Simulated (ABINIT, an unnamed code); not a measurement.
# Quasiparticle gap of Rb3Sb (Fm-3m) in ABINIT, part 2 of 3

Wanted: ground state, empty states, screening and self-energy for Rb3Sb (Fm-3m).

ABINIT 10.8.3; LDA and many-body steps on it, plane waves. Known limits of the many-body steps: not at the basis limit; exchange with frozen shells missing; screening runs away on this mesh; no spin-orbit coupling; coarse k mesh.

So far. Step 2 (Ground state): The gap is indirect, with the least direct gap 0.17 eV higher.

**3. Bands along the symmetry lines**

Level of this step: DFT, LDA, plane waves, norm-conserving pseudopotentials (ABINIT).

The cheap functional maps the bands first; the places of the edges decide which points the dearer methods must see.

Contents of run.abi:

```
acell 3*1.0 Angstrom
rprim 
  0.000000000000 4.431586290100 4.431586290100
  4.431586290100 0.000000000000 4.431586290100
  4.431586290100 4.431586290100 0.000000000000
ntypat 2
znucl 37 51
natom 4
typat 1 1 1 2
xred 
  0.000000000000 0.000000000000 0.000000000000
  0.750000000000 0.750000000000 0.750000000000
  0.250000000000 0.250000000000 0.250000000000
  0.500000000000 0.500000000000 0.500000000000
pp_dirpath "pseudos"
pseudos "Rb.upf, Sb.upf"
ecut 36
iscf -2
irdden 1
kptopt 0
nkpt 50
kpt 
  0.00000000 0.00000000 0.00000000
  0.06250000 0.00000000 0.06250000
  0.12500000 0.00000000 0.12500000
  0.18750000 0.00000000 0.18750000
  0.25000000 0.00000000 0.25000000
  0.31250000 0.00000000 0.31250000
  0.37500000 0.00000000 0.37500000
  0.43750000 0.00000000 0.43750000
  0.50000000 0.00000000 0.50000000
  0.51562500 0.03125000 0.51562500
  0.53125000 0.06250000 0.53125000
  0.54687500 0.09375000 0.54687500
  0.56250000 0.12500000 0.56250000
  0.57812500 0.15625000 0.57812500
  0.59375000 0.18750000 0.59375000
  0.60937500 0.21875000 0.60937500
  0.62500000 0.25000000 0.62500000
  0.37500000 0.37500000 0.75000000
  0.32812500 0.32812500 0.65625000
  0.28125000 0.28125000 0.56250000
  0.23437500 0.23437500 0.46875000
  0.18750000 0.18750000 0.37500000
  0.14062500 0.14062500 0.28125000
  0.09375000 0.09375000 0.18750000
  0.04687500 0.04687500 0.09375000
  0.00000000 0.00000000 0.00000000
  0.06250000 0.06250000 0.06250000
  0.12500000 0.12500000 0.12500000
  0.18750000 0.18750000 0.18750000
  0.25000000 0.25000000 0.25000000
  0.31250000 0.31250000 0.31250000
  0.37500000 0.37500000 0.37500000
  0.43750000 0.43750000 0.43750000
  0.50000000 0.50000000 0.50000000
  0.50000000 0.46875000 0.53125000
  0.50000000 0.43750000 0.56250000
  0.50000000 0.40625000 0.59375000
  0.50000000 0.37500000 0.62500000
  0.50000000 0.34375000 0.65625000
  0.50000000 0.31250000 0.68750000
  0.50000000 0.28125000 0.71875000
  0.50000000 0.25000000 0.75000000
  0.50000000 0.21875000 0.71875000
  0.50000000 0.18750000 0.68750000
  0.50000000 0.15625000 0.65625000
  0.50000000 0.12500000 0.62500000
  0.50000000 0.09375000 0.59375000
  0.50000000 0.06250000 0.56250000
  0.50000000 0.03125000 0.53125000
  0.50000000 0.00000000 0.50000000
istwfk *1
nband 28
nbdbuf 2
tolwfr 1e-08
nstep 40
prtwf 0
prtvol 0
indata_prefix "in"
outdata_prefix "out"
tmpdata_prefix "tmp"
```

Command:

```
> OMP_NUM_THREADS=1 mpirun -n 4 abinit run.abi > log
```

Numbers of over 12 decimals in the logs are rounded to 6 here.

The log of the run:

```text
.Version 10.8.3 of ABINIT. v10.8.2 released Aug 2026.

 Symmetries : space group Fm -3 m (#225); Bravais cF (face-center cubic)
[... echo of the input left out ...]
== DATASET  1 ==================================================================
-   mpi_nproc: 4, omp_nthreads: 1 (-1 if OMP is not activated)

--- !DatasetInfo
iteration_state: {dtset: 1, }
dimensions: {natom: 4, nkpt: 50, mband: 28, nsppol: 1, nspinor: 1, nspden: 1, mpw: 12180, }
cutoff_energies: {ecut:  36.0, pawecutdg:  -1.0, }
electrons: {nelect:   4.20000000E+01, charge:   0.00000000E+00, occopt:   1.00000000E+00, tsmear:   1.00000000E-02, }

 Real(R)+Recip(G) space primitive vectors, cartesian coordinates (Bohr,Bohr^-1):
 R(1)=  0.0000000  8.3744844  8.3744844  G(1)= -0.0597052  0.0597052  0.0597052
 R(2)=  8.3744844  0.0000000  8.3744844  G(2)=  0.0597052 -0.0597052  0.0597052
 R(3)=  8.3744844  8.3744844  0.0000000  G(3)=  0.0597052  0.0597052 -0.0597052
 Unit cell volume ucvol=  1.1746385E+03 bohr^3
 Angles (23,13,12)=  6.00000000E+01  6.00000000E+01  6.00000000E+01 degrees

 getcut: wavevector=  0.0000  0.0000  0.0000  ngfft=  64  64  64
         ecut(hartree)=     36.000   => boxcut(ratio)=   2.00074

--- Pseudopotential description ------------------------------------------------
- Rb Generated using ONCVPSP code by D. R. Hamann
- 37.00000   9.00000  180309                  znucl, zion, pspdat
12 -1012 2 -1 2226                            pspcod,pspxc,lmax,lloc,mmax
     nproj     2     2     2
  pspatm : epsatm=   34.43095479
         --- l  ekb(1:nproj) -->
             0    9.016699   -0.508289
             1    3.217695   -0.387021
             2    1.152608   -1.054299
 pspatm: atomic psp has been read  and splines computed

- Sb Generated using ONCVPSP code by D. R. Hamann
- 51.00000  15.00000  180309                  znucl, zion, pspdat
12 -1012 2 -1 1416                            pspcod,pspxc,lmax,lloc,mmax
     nproj     2     2     2
  pspatm : epsatm=   26.56042106
         --- l  ekb(1:nproj) -->
[...]
pspatm: atomic psp has been read  and splines computed

--------------------------------------------------------------------------------

================================================================================
 prteigrs : about to open file out_EIG
 Non-SCF case, kpt    1 (  0.00000  0.00000  0.00000), residuals and eigenvalues=
  5.15E-09  6.99E-09  3.84E-09  2.12E-09  2.49E-09  5.27E-09  5.18E-09  9.13E-09
  1.88E-09  4.41E-09  4.65E-09  1.59E-09  2.66E-09  4.14E-09  1.41E-09  6.33E-09
  6.97E-09  2.44E-09  6.20E-09  7.24E-09  6.57E-09  3.56E-09  3.19E-09  8.74E-09
  5.51E-09  4.02E-09  4.83E-09  2.15E-06
 -9.7238E-01 -9.3754E-01 -9.3677E-01 -9.1973E-01 -9.1973E-01 -9.1973E-01
 -9.1960E-01 -9.1960E-01 -3.8951E-01 -3.8951E-01 -3.8951E-01 -3.5731E-01
 -3.5731E-01 -3.5731E-01 -3.5015E-01 -3.5015E-01 -3.5015E-01 -1.9908E-01
[...]
2.53E-09  4.51E-09  8.99E-09  1.09E-04
[...]
Non-SCF case, kpt    3 (  0.12500  0.00000  0.12500), residuals and eigenvalues=
[...]
Non-SCF case, kpt   49 (  0.50000  0.03125  0.53125), residuals and eigenvalues=
[...]
Non-SCF case, kpt   50 (  0.50000  0.00000  0.50000), residuals and eigenvalues=
[...]
-3.5410E-01 -3.5410E-01 -3.5105E-01 -3.5105E-01 -3.5031E-01 -1.9172E-01
  3.2693E-02  6.9876E-02  6.9876E-02  1.1907E-01  1.2860E-01  2.0531E-01
[...]
--- !ResultsGS
iteration_state: {dtset: 1, }
comment   : Summary of ground state results
lattice_vectors:
- [  0.0000000,   8.3744844,   8.3744844, ]
- [  8.3744844,   0.0000000,   8.3744844, ]
- [  8.3744844,   8.3744844,   0.0000000, ]
lattice_lengths: [  11.84331,   11.84331,   11.84331, ]
lattice_angles: [ 60.000,  60.000,  60.000, ] # degrees, (23, 13, 12)
lattice_volume:   1.1746385E+03
convergence: {deltae:  0.000E+00, res2:  0.000E+00, residm:  9.986E-09, diffor:  0.000E+00, }
etotal    :  -1.72120212E+02
entropy   :   0.00000000E+00
fermie    :   6.98757616E-02
cartesian_stress_tensor: null
pressure_GPa: null
xred      :
- [  0.0000E+00,   0.0000E+00,   0.0000E+00, Rb]
- [  7.5000E-01,   7.5000E-01,   7.5000E-01, Rb]
- [  2.5000E-01,   2.5000E-01,   2.5000E-01, Rb]
- [  5.0000E-01,   5.0000E-01,   5.0000E-01, Sb]
cartesian_forces: null
force_length_stats: {min: null, max: null, mean: null, }

 Integrated electronic density in atomic spheres:
 ------------------------------------------------
 Atom  Sphere_radius  Integrated_density
[...]
================================================================================

 ----iterations are completed or convergence reached----

 Mean square residual over all n,k,spin=   56.507E-10; max=  99.859E-10
 reduced coordinates (array xred) for    4 atoms
[...]
0.250000000000      0.250000000000      0.250000000000
       0.500000000000      0.500000000000      0.500000000000

 cartesian coordinates (angstrom) at end:
[...]
length scales=  1.889726125908  1.889726125908  1.889726125908 bohr
              =  1.000000000000  1.000000000000  1.000000000000 angstroms
 prteigrs : about to open file out_EIG
 Eigenvalues (hartree) for nkpt=  50  k points:
 kpt#   1, nband= 28, wtk=  1.00000, kpt=  0.0000  0.0000  0.0000 (reduced coord)
[...]
kpt#   2, nband= 28, wtk=  1.00000, kpt=  0.0625  0.0000  0.0625 (reduced coord)
[...]
kpt#   3, nband= 28, wtk=  1.00000, kpt=  0.1250  0.0000  0.1250 (reduced coord)
[...]
kpt#  49, nband= 28, wtk=  1.00000, kpt=  0.5000  0.0313  0.5313 (reduced coord)
[...]
0.20573    0.21469    0.21567    0.21865
 kpt#  50, nband= 28, wtk=  1.00000, kpt=  0.5000  0.0000  0.5000 (reduced coord)
[...]
-0.39175   -0.39175   -0.38832   -0.36044   -0.35410   -0.35410   -0.35105   -0.35105
  -0.35031   -0.19172    0.03269    0.06988    0.06988    0.11907    0.12860    0.20531
   0.20656    0.21452    0.21452    0.21893

== END DATASET(S) ==============================================================
================================================================================

 -outvars: echo values of variables after computation  --------
            nband          28
             nkpt          50
          spgroup         225
 [... the other variables as echoed above ...]

 Calculation completed.
```

Numbers from this step:

| Item | Value |
| --- | --- |
| gap | 0.2740 eV |
| k of the valence top | 0.5, 0, 0.5 |
| k of the conduction bottom | 0, 0, 0 |
| least direct gap | 0.4400 eV |

The gap is 0.274 eV, as in the run before at this level.

The electronic bands at the labelled points (eV, zero at the top of the highest filled band):

```csv
point,band 18,band 19,band 20,band 21,band 22,band 23,band 24,band 25
Γ,-7.32,-0.17,-0.17,-0.17,0.27,2.17,2.17,3.52
halfway,-7.20,-1.05,-0.08,-0.08,1.68,2.40,2.60,2.78
X,-7.12,-1.01,0.00,0.00,1.34,1.60,3.69,3.72
halfway,-7.12,-0.96,-0.16,-0.03,1.41,1.80,3.61,3.73
U,-7.12,-0.81,-0.48,-0.10,1.61,2.24,3.48,3.81
jump to K,-7.12,-0.81,-0.48,-0.10,1.61,2.24,3.48,3.81
halfway,-7.20,-0.97,-0.25,-0.19,1.91,2.67,2.83,2.96
Γ,-7.32,-0.17,-0.17,-0.17,0.27,2.17,2.17,3.52
halfway,-7.23,-0.92,-0.21,-0.21,1.65,2.65,2.65,3.05
L,-7.14,-1.13,-0.23,-0.23,2.31,2.85,3.34,3.34
halfway,-7.13,-0.92,-0.44,-0.18,2.05,2.59,3.15,3.39
W,-7.11,-0.62,-0.62,-0.19,1.58,2.77,2.77,3.67
halfway,-7.12,-0.91,-0.23,-0.10,1.47,1.98,3.48,3.73
X,-7.12,-1.01,0.00,0.00,1.34,1.60,3.69,3.72
```

The electronic bands as a text plot (rows in eV, shown from -8.0 to 3.4 only):

```
    3.2 |  ++     +         +++++++++    +++++++++++++++   ++
    2.7 |    +++++         ++++++++        ++++  +++++++++++
    2.2 |+++++++++       ++ ++++   ++++++++    ++++++++     ++
    1.7 |     ++++++++++++++    +++         +++        ++++++ +++
    1.3 |    +     ++++++          ++      +                 ++++
    0.8 |  ++                        +   ++
    0.3 |++                           +++
   -0.2 |********************************************************
   -0.6 |  **            *****   ****    ***          *******
   -1.1 |    ************     ***           ***********      ****
   -1.6 |
   -2.1 |
   -2.5 |
   -3.0 |
   -3.5 |
   -4.0 |
   -4.4 |
   -4.9 |
   -5.4 |
   -5.9 |
   -6.3 |
   -6.8 |
   -7.3 |********************************************************
   -7.8 |
         Γ           X  U|K            Γ         L        W     X
```

**4. Empty states on the mesh, 2×2×2 mesh, 333 bands**

The sums over transitions need many empty states on a uniform mesh; this step solves for them.

Contents of run.abi:

```
acell 3*1.0 Angstrom
rprim 
  0.000000000000 4.431586290100 4.431586290100
  4.431586290100 0.000000000000 4.431586290100
  4.431586290100 4.431586290100 0.000000000000
ntypat 2
znucl 37 51
natom 4
typat 1 1 1 2
xred 
  0.000000000000 0.000000000000 0.000000000000
  0.750000000000 0.750000000000 0.750000000000
  0.250000000000 0.250000000000 0.250000000000
  0.500000000000 0.500000000000 0.500000000000
pp_dirpath "pseudos"
pseudos "Rb.upf, Sb.upf"
ecut 36
ngkpt 2 2 2
nshiftk 1
shiftk 0 0 0
kptopt 1
chksymbreak 0
iscf -2
irdden 1
istwfk *1
nband 333
nbdbuf 30
tolwfr 1e-09
nstep 60
prtvol 0
indata_prefix "in"
outdata_prefix "out"
tmpdata_prefix "tmp"
```

The log of the run:

```text
.Version 10.8.3 of ABINIT. v10.8.2 released Aug 2026.

 Symmetries : space group Fm -3 m (#225); Bravais cF (face-center cubic)
[... echo of the input left out ...]
== DATASET  1 ==================================================================
-   mpi_nproc: 4, omp_nthreads: 1 (-1 if OMP is not activated)
-    --> not optimal distribution: autoparal keyword recommended in input file <--

--- !DatasetInfo
iteration_state: {dtset: 1, }
dimensions: {natom: 4, nkpt: 3, mband: 333, nsppol: 1, nspinor: 1, nspden: 1, mpw: 12150, }
cutoff_energies: {ecut:  36.0, pawecutdg:  -1.0, }
electrons: {nelect:   4.20000000E+01, charge:   0.00000000E+00, occopt:   1.00000000E+00, tsmear:   1.00000000E-02, }

 Real(R)+Recip(G) space primitive vectors, cartesian coordinates (Bohr,Bohr^-1):
 R(1)=  0.0000000  8.3744844  8.3744844  G(1)= -0.0597052  0.0597052  0.0597052
 R(2)=  8.3744844  0.0000000  8.3744844  G(2)=  0.0597052 -0.0597052  0.0597052
 R(3)=  8.3744844  8.3744844  0.0000000  G(3)=  0.0597052  0.0597052 -0.0597052
 Unit cell volume ucvol=  1.1746385E+03 bohr^3
 Angles (23,13,12)=  6.00000000E+01  6.00000000E+01  6.00000000E+01 degrees

 getcut: wavevector=  0.0000  0.0000  0.0000  ngfft=  64  64  64
         ecut(hartree)=     36.000   => boxcut(ratio)=   2.00074

--- Pseudopotential description ------------------------------------------------
- Rb Generated using ONCVPSP code by D. R. Hamann
- 37.00000   9.00000  180309                  znucl, zion, pspdat
12 -1012 2 -1 2226                            pspcod,pspxc,lmax,lloc,mmax
     nproj     2     2     2
  pspatm : epsatm=   34.43095479
         --- l  ekb(1:nproj) -->
             0    9.016699   -0.508289
             1    3.217695   -0.387021
             2    1.152608   -1.054299
 pspatm: atomic psp has been read  and splines computed

- Sb Generated using ONCVPSP code by D. R. Hamann
- 51.00000  15.00000  180309                  znucl, zion, pspdat
12 -1012 2 -1 1416                            pspcod,pspxc,lmax,lloc,mmax
     nproj     2     2     2
  pspatm : epsatm=   26.56042106
         --- l  ekb(1:nproj) -->
[...]
pspatm: atomic psp has been read  and splines computed

--------------------------------------------------------------------------------

================================================================================
 prteigrs : about to open file out_EIG
 Non-SCF case, kpt    1 (  0.00000  0.00000  0.00000), residuals and eigenvalues=
  3.37E-10  3.25E-10  2.31E-10  9.67E-11  1.01E-10  7.25E-11  1.29E-10  1.23E-10
  2.25E-10  2.39E-10  4.56E-10  2.39E-10  4.69E-10  5.33E-10  3.39E-10  5.04E-10
  6.98E-10  8.23E-10  1.56E-10  5.54E-10  6.94E-10  2.40E-10  2.32E-10  8.18E-10
[...]
4.68E-05  2.36E-05  3.28E-04  9.79E-06  2.97E-05
 -9.7238E-01 -9.3754E-01 -9.3677E-01 -9.1973E-01 -9.1973E-01 -9.1973E-01
 -9.1960E-01 -9.1960E-01 -3.8951E-01 -3.8951E-01 -3.8951E-01 -3.5731E-01
 -3.5731E-01 -3.5731E-01 -3.5015E-01 -3.5015E-01 -3.5015E-01 -1.9908E-01
[...]
2.8149E+00  2.8176E+00  2.8176E+00  2.8176E+00  2.8199E+00  2.8199E+00
  2.8199E+00  2.8402E+00  2.8743E+00  2.8743E+00  2.8744E+00  2.8844E+00
[...]
prteigrs : prtvol=0 or 1, do not print more k-points.

--- !ResultsGS
iteration_state: {dtset: 1, }
comment   : Summary of ground state results
lattice_vectors:
- [  0.0000000,   8.3744844,   8.3744844, ]
- [  8.3744844,   0.0000000,   8.3744844, ]
- [  8.3744844,   8.3744844,   0.0000000, ]
lattice_lengths: [  11.84331,   11.84331,   11.84331, ]
lattice_angles: [ 60.000,  60.000,  60.000, ] # degrees, (23, 13, 12)
lattice_volume:   1.1746385E+03
convergence: {deltae:  0.000E+00, res2:  0.000E+00, residm:  9.982E-10, diffor:  0.000E+00, }
etotal    :  -1.72120212E+02
entropy   :   0.00000000E+00
fermie    :   6.98757616E-02
cartesian_stress_tensor: null
pressure_GPa: null
xred      :
- [  0.0000E+00,   0.0000E+00,   0.0000E+00, Rb]
- [  7.5000E-01,   7.5000E-01,   7.5000E-01, Rb]
- [  2.5000E-01,   2.5000E-01,   2.5000E-01, Rb]
- [  5.0000E-01,   5.0000E-01,   5.0000E-01, Sb]
cartesian_forces: null
force_length_stats: {min: null, max: null, mean: null, }

 Integrated electronic density in atomic spheres:
 ------------------------------------------------
 Atom  Sphere_radius  Integrated_density
[...]
================================================================================

 ----iterations are completed or convergence reached----

 Mean square residual over all n,k,spin=   47.037E-11; max=  99.815E-11
 reduced coordinates (array xred) for    4 atoms
[...]
0.250000000000      0.250000000000      0.250000000000
       0.500000000000      0.500000000000      0.500000000000

 cartesian coordinates (angstrom) at end:
    1      0.000000     0.000000     0.000000
    2      6.647379     6.647379     6.647379
    3      2.215793     2.215793     2.215793
    4      4.431586     4.431586     4.431586
 length scales=  1.889726125908  1.889726125908  1.889726125908 bohr
              =  1.000000000000  1.000000000000  1.000000000000 angstroms
 prteigrs : about to open file out_EIG
 Eigenvalues (hartree) for nkpt=   3  k points:
 kpt#   1, nband=333, wtk=  0.12500, kpt=  0.0000  0.0000  0.0000 (reduced coord)
[...]
2.81208    2.81208    2.81208    2.81213    2.81213    2.81213    2.81492    2.81762
   2.81762    2.81762    2.81992    2.81992    2.81992    2.84023    2.87428    2.87429
   2.87440    2.88439    2.88537    2.91652    2.91757
 prteigrs : prtvol=0 or 1, do not print more k-points.

== END DATASET(S) ==============================================================
================================================================================

 -outvars: echo values of variables after computation  --------
            nband         333
             nkpt           3
          spgroup         225
 [... the other variables as echoed above ...]

 Calculation completed.
```

Numbers from this step:

```yaml
gap: 0.2740 eV
k_of_the_valence_top: 0.5, 0.5, 0
k_of_the_conduction_bottom: 0, 0, 0
least_direct_gap: 0.4400 eV
k_points_computed: 3
lowest_point_of_the_top_converged_band_above_the_valence_top: 72.6555 eV
```

On this mesh the gap is 0.274 eV.

(Part 2 of 3 ends here.)

[Paths, hosts, dates, memory and timing lines, banners, echoed tables and standing remarks are left out of the program output.]

[Logs are printed without paths, hosts, clocks, repeated set-up lines and the standing remarks that a program may print on its own settings, such as how far it seeks lower states.]

[Runs of the session that timed out or met a known fault of the program may be left out.]

[Hosts, paths, dates, database ids (printed as entryN), source tags and the programs' standing remarks are cut or masked in the printed files.]

[G0W0 gaps are taken among the corrected bands and points alone; a level outside them can change the order at an edge.]

[Where the unnamed code stands beside ABINIT at settings called matched, ABINIT's density can come from a denser mesh and the files from another edition; pairs whose starting gaps differed by over 0.03 eV were left out, so agreement reads better than it is.]
